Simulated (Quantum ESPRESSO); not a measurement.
# Magnetic state of MnAs from several starts, part 2 of 2

A self-consistent run ends on one state, which hangs on the start. Several orders of MnAs are started in Quantum ESPRESSO and their energies compared.

Quantum ESPRESSO 7.5; LDA; plane waves with GBRV 1.5 LDA potentials, no spin-orbit coupling.

So far, absolute magnetization (μB): step 2 (start 1: ferro ++) 6.47; step 3 (antiferromagnetic, Kohn–Sham states 28, start moments [3.5 …) 6.04.

The database entry behind the starting cell differs from later determinations by our own check (0.1 to 0.3 % short, probably kX units), so it need not match the best structure at ambient conditions.

### Step 4. Start 3: antiferro q=(0,0,1/2) +−+−

This order needs a doubled cell of 8 atoms. The wavevector q is in fractions of the reciprocal vectors of the crystal's primitive cell, as the cells of these inputs are built from it; moments change sign between cells as cos(2π q·R).

Contents of pw.py:

```python
from ase import Atoms
from ase.calculators.espresso import Espresso, EspressoProfile

atoms = Atoms(['Mn', 'Mn', 'Mn', 'Mn', 'As', 'As', 'As', 'As'],
    cell=[[3.71, 0.0, 0.0],
         [-1.855, 3.21295425, 0.0],
         [0.0, 0.0, 11.382]],
    scaled_positions=[[0.0, 0.0, 0.0],
         [0.0, 0.0, 0.5],
         [0.0, 0.0, 0.25],
         [0.0, 0.0, 0.75],
         [0.33333333, 0.66666667, 0.125],
         [0.33333333, 0.66666667, 0.625],
         [0.66666667, 0.33333333, 0.375],
         [0.66666667, 0.33333333, 0.875]],
    pbc=True,
    magmoms=[3.5, -3.5, 3.5, -3.5, 0.0, 0.0, 0.0, 0.0])
input_data = {
    'control': {'calculation': 'scf', 'prefix': 'pwscf', 'outdir': './tmp', 'disk_io': 'nowf', 'tprnfor': True, 'tstress': True},
    'system': {'ecutwfc': 40.0, 'ecutrho': 280.0, 'nbnd': 52, 'occupations': 'smearing', 'smearing': 'fd', 'degauss': 0.00999582, 'nspin': 2},
    'electrons': {'conv_thr': 1.6e-08, 'electron_maxstep': 150, 'mixing_beta': 0.3},
}
atoms.calc = Espresso(
    profile=EspressoProfile(command='mpirun -n 2 pw.x -nk 2', pseudo_dir='pseudo'),
    pseudopotentials={'Mn': 'mn_lda_v1.5.uspp.F.UPF', 'As': 'as_lda_v1.uspp.F.UPF'},
    input_data=input_data,
    kpts=(8, 8, 4),
    koffset=(0, 0, 0))
atoms.get_potential_energy()
energy = atoms.calc.results['free_energy']
print(f'free energy: {energy:.6f} eV')
print('site moments (muB):', atoms.get_magnetic_moments().round(3))
```

On the command line:

```console
OMP_NUM_THREADS=1 python3 pw.py > pw.log
```

What it wrote:

```text
     [... lines left out ...]
free energy: -13660.427748 eV
site moments (muB): [ 2.853 -2.853  2.853 -2.853 -0.098  0.098 -0.    -0.   ]
--- espresso.pwo ---
Program PWSCF v.7.5 starts
     [... lines left out ...]
     number of atoms/cell      =            8
     [... lines left out ...]
     number of electrons       =        80.00
     number of Kohn-Sham states=           52
     kinetic-energy cutoff     =      40.0000  Ry
     charge density cutoff     =     280.0000  Ry
     scf convergence threshold =      1.6E-08
     [... lines left out ...]
     12 Sym. Ops. (no inversion) found ( 6 have fractional translation)
     [... lines left out ...]
     number of k points=    30  Fermi-Dirac smearing, width (Ry)=  0.0100
     [... lines left out ...]
     iteration # 15     ecut=    40.00 Ry     beta= 0.30
     [... lines left out ...]
     Magnetic moment per site  (integrated on atomic sphere of radius R)
     atom   1 (R=0.286)  charge= 13.3820  magn=  2.8530
     atom   2 (R=0.286)  charge= 13.3820  magn= -2.8530
     atom   3 (R=0.286)  charge= 13.3820  magn=  2.8530
     atom   4 (R=0.286)  charge= 13.3820  magn= -2.8530
     atom   5 (R=0.286)  charge=  2.9880  magn= -0.0980
     atom   6 (R=0.286)  charge=  2.9880  magn=  0.0980
     atom   7 (R=0.286)  charge=  2.9990  magn= -0.0000
     atom   8 (R=0.286)  charge=  2.9990  magn= -0.0000
     [... lines left out ...]
     the Fermi energy is    10.7482 ev
!    total energy              =   -1004.02300854 Ry
     estimated scf accuracy    <          4.4E-09 Ry
     smearing contrib. (-TS)   =      -0.02640202 Ry
     [... lines left out ...]
     total magnetization       =     0.00 Bohr mag/cell
     absolute magnetization    =    12.54 Bohr mag/cell
     convergence has been achieved in  15 iterations
     [... lines left out ...]
     Total force =     0.011271     Total SCF correction =     0.000141
     [... lines left out ...]
          total   stress  (Ry/bohr**3)                   (kbar)     P=     -147.38
     [... lines left out ...]
```

Wall time 3.6 min (2 MPI ranks of Arm Neoverse V1, shared host); peak memory 0.7 GiB; 7.2 min of CPU time.

Spin moment in the atom's sphere by atom:

| atom | spin moment in the atom's sphere (μB) |
| --- | --- |
| Mn1 | 2.85 |
| Mn2 | -2.85 |
| Mn3 | 2.85 |
| Mn4 | -2.85 |
| As5 | -0.10 |
| As6 | 0.10 |
| As7 | 0.00 |
| As8 | 0.00 |

Numbers from this step:

- smearing term TS: 0.3592 eV
- pressure: -14.74 GPa
- magnetization: 0 μB
- absolute magnetization: 12.54 μB
- final state: antiferromagnetic

### Step 5. Start 4: antiferro q=(0,1/2,0) +−+−

The cell is doubled to 8 atoms to hold this order.

pw.py, as its differences from that of step 4:

```diff
@@ -5,12 +5,12 @@
     cell=[[3.71, 0.0, 0.0],
-         [-1.855, 3.21295425, 0.0],
-         [0.0, 0.0, 11.382]],
+         [-3.71, 6.4259085, 0.0],
+         [0.0, 0.0, 5.691]],
     scaled_positions=[[0.0, 0.0, 0.0],
+         [0.0, 0.5, 0.0],
          [0.0, 0.0, 0.5],
-         [0.0, 0.0, 0.25],
-         [0.0, 0.0, 0.75],
-         [0.33333333, 0.66666667, 0.125],
-         [0.33333333, 0.66666667, 0.625],
-         [0.66666667, 0.33333333, 0.375],
-         [0.66666667, 0.33333333, 0.875]],
+         [0.0, 0.5, 0.5],
+         [0.33333333, 0.33333333, 0.25],
+         [0.33333333, 0.83333333, 0.25],
+         [0.66666667, 0.16666667, 0.75],
+         [0.66666667, 0.66666667, 0.75]],
     pbc=True,
@@ -26,3 +26,3 @@
     input_data=input_data,
-    kpts=(8, 8, 4),
+    kpts=(8, 4, 8),
     koffset=(0, 0, 0))
```

On the command line:

```console
OMP_NUM_THREADS=1 python3 pw.py > pw.log
```

What it wrote:

```text
     [... lines left out ...]
free energy: -13660.260164 eV
site moments (muB): [ 2.804 -2.804  2.804 -2.804  0.02  -0.02  -0.02   0.02 ]
--- espresso.pwo ---
Program PWSCF v.7.5 starts
     [... lines left out ...]
     number of atoms/cell      =            8
     [... lines left out ...]
     number of electrons       =        80.00
     number of Kohn-Sham states=           52
     kinetic-energy cutoff     =      40.0000  Ry
     charge density cutoff     =     280.0000  Ry
     scf convergence threshold =      1.6E-08
     [... lines left out ...]
      8 Sym. Ops., with inversion, found ( 4 have fractional translation)
     [... lines left out ...]
     number of k points=    65  Fermi-Dirac smearing, width (Ry)=  0.0100
     [... lines left out ...]
     iteration # 14     ecut=    40.00 Ry     beta= 0.30
     [... lines left out ...]
     Magnetic moment per site  (integrated on atomic sphere of radius R)
     atom   1 (R=0.286)  charge= 13.3850  magn=  2.8044
     atom   2 (R=0.286)  charge= 13.3852  magn= -2.8043
     atom   3 (R=0.286)  charge= 13.3850  magn=  2.8044
     atom   4 (R=0.286)  charge= 13.3852  magn= -2.8043
     atom   5 (R=0.286)  charge=  2.9923  magn=  0.0199
     atom   6 (R=0.286)  charge=  2.9922  magn= -0.0199
     atom   7 (R=0.286)  charge=  2.9922  magn= -0.0199
     atom   8 (R=0.286)  charge=  2.9923  magn=  0.0199
     [... lines left out ...]
     the Fermi energy is    10.7006 ev
!    total energy              =   -1004.01069134 Ry
     estimated scf accuracy    <          1.6E-09 Ry
     smearing contrib. (-TS)   =      -0.02953904 Ry
     [... lines left out ...]
     total magnetization       =     0.00 Bohr mag/cell
     absolute magnetization    =    12.24 Bohr mag/cell
     convergence has been achieved in  14 iterations
     [... lines left out ...]
     Total force =     0.004035     Total SCF correction =     0.000003
     [... lines left out ...]
          total   stress  (Ry/bohr**3)                   (kbar)     P=     -148.54
     [... lines left out ...]
```

Run time: 7.2 min. Hardware: 2 MPI ranks; peak memory 0.9 GiB.

Read from the output:

```
smearing term TS       : 0.4019 eV
pressure               : -14.85 GPa
magnetization          : 0 μB
absolute magnetization : 12.24 μB
final state            : antiferromagnetic
largest moment         : 2.804 μB
```

### Step 6. Run 5, typed as no spin polarisation

Contents of pw.py:

```python
from ase import Atoms
from ase.calculators.espresso import Espresso, EspressoProfile

atoms = Atoms(['Mn', 'Mn', 'As', 'As'],
    cell=[[3.71, 0.0, 0.0],
         [-1.855, 3.21295425, 0.0],
         [0.0, 0.0, 5.691]],
    scaled_positions=[[0.0, 0.0, 0.0],
         [0.0, 0.0, 0.5],
         [0.33333333, 0.66666667, 0.25],
         [0.66666667, 0.33333333, 0.75]],
    pbc=True)
input_data = {
    'control': {'calculation': 'scf', 'prefix': 'pwscf', 'outdir': './tmp', 'disk_io': 'nowf', 'tprnfor': True, 'tstress': True},
    'system': {'ecutwfc': 40.0, 'ecutrho': 280.0, 'nbnd': 28, 'occupations': 'smearing', 'smearing': 'fd', 'degauss': 0.00999582},
    'electrons': {'conv_thr': 8e-09, 'electron_maxstep': 150, 'mixing_beta': 0.3},
}
atoms.calc = Espresso(
    profile=EspressoProfile(command='mpirun -n 2 pw.x -nk 2', pseudo_dir='pseudo'),
    pseudopotentials={'Mn': 'mn_lda_v1.5.uspp.F.UPF', 'As': 'as_lda_v1.uspp.F.UPF'},
    input_data=input_data,
    kpts=(8, 8, 8),
    koffset=(0, 0, 0))
atoms.get_potential_energy()
energy = atoms.calc.results['free_energy']
print(f'free energy: {energy:.6f} eV')
```

On the command line:

```console
OMP_NUM_THREADS=1 python3 pw.py > pw.log
```

What it wrote:

```text
     [... lines left out ...]
free energy: -6829.226320 eV
--- espresso.pwo ---
Program PWSCF v.7.5 starts
     [... lines left out ...]
     number of atoms/cell      =            4
     [... lines left out ...]
     number of electrons       =        40.00
     number of Kohn-Sham states=           28
     kinetic-energy cutoff     =      40.0000  Ry
     charge density cutoff     =     280.0000  Ry
     scf convergence threshold =      8.0E-09
     [... lines left out ...]
     24 Sym. Ops., with inversion, found (12 have fractional translation)
     [... lines left out ...]
     number of k points=    50  Fermi-Dirac smearing, width (Ry)=  0.0100
     [... lines left out ...]
     iteration # 12     ecut=    40.00 Ry     beta= 0.30
     [... lines left out ...]
     the Fermi energy is    10.4241 ev
!    total energy              =    -501.93892039 Ry
     estimated scf accuracy    <          7.9E-09 Ry
     smearing contrib. (-TS)   =      -0.03890024 Ry
     [... lines left out ...]
     convergence has been achieved in  12 iterations
     [... lines left out ...]
     Total force =     0.000000     Total SCF correction =     0.000000
     [... lines left out ...]
          total   stress  (Ry/bohr**3)                   (kbar)     P=     -259.01
     [... lines left out ...]
```

The job ended after 35 s (2 MPI ranks; peak memory 0.26 GiB; 70 s of CPU time).

This step gave:

- smearing term TS: 0.5293 eV
- pressure: -25.90 GPa
- final state: non-magnetic (no spin polarisation)

### Step 7. The states side by side

An order is kept where moments of 0.15 μB or more survive with the typed signs; meshes match where a doubled cell samples the same k points as the first cell.

Orders:

| start | final state | typed order kept | energy over the lowest (meV a seeded atom) | largest site moment (μB) | net moment (μB a cell of the first run) | mesh matched | CPU time (s) |
| --- | --- | --- | --- | --- | --- | --- | --- |
| ferro ++ | ferromagnetic | yes | 0 | 2.924 | 5.856 | yes | 138.8 |
| antiferro +- | antiferromagnetic | yes | 50.93 | 2.775 | 0 | yes | 182 |
| antiferro q=(0,0,1/2) +-+- | antiferromagnetic | yes | 15.22 | 2.853 | 0 | yes | 433.1 |
| antiferro q=(0,1/2,0) +-+- | antiferromagnetic | yes | 57.11 | 2.804 | 0 | yes | 860 |
| no spin polarisation | non-magnetic | - | 509 | 0 | 0 | yes | 69.83 |

### Step 8. Results

* lowest state found: ferromagnetic (from ferro ++)
* largest site moment: 2.92 μB
* next state with moments: antiferromagnetic, 15.2 meV a seeded atom higher
* state without moments: 509 meV a seeded atom higher

In words: Forming the moments gains more than four times the spread of the orders, as local moments do. The smearing terms TS of the orders run from 90 to 116 meV a seeded atom, so the differences would change at a smaller width: an order with a larger TS is lowered more by the smearing. This is the lowest of 5 collinear or spinless starts, no proof of the ground state. Energies are free energies at an electronic temperature of 1580 K, which lowers moments and differences where the moments are itinerant.

[Logs and program files are shortened in this print: banners, set-up blocks, solver, clock and traceback lines can be left out without a mark of their own.]

[Logs are printed without paths, hosts, clocks, repeated set-up lines and the standing remarks that a program may print on its own settings, such as how far it seeks lower states.]

[Hosts, paths, dates, database ids (printed as entryN), source tags and the programs' standing remarks are cut or masked in the printed files.]

[Where a cell is said to come from a database of computed structures, the database is the Materials Project.]
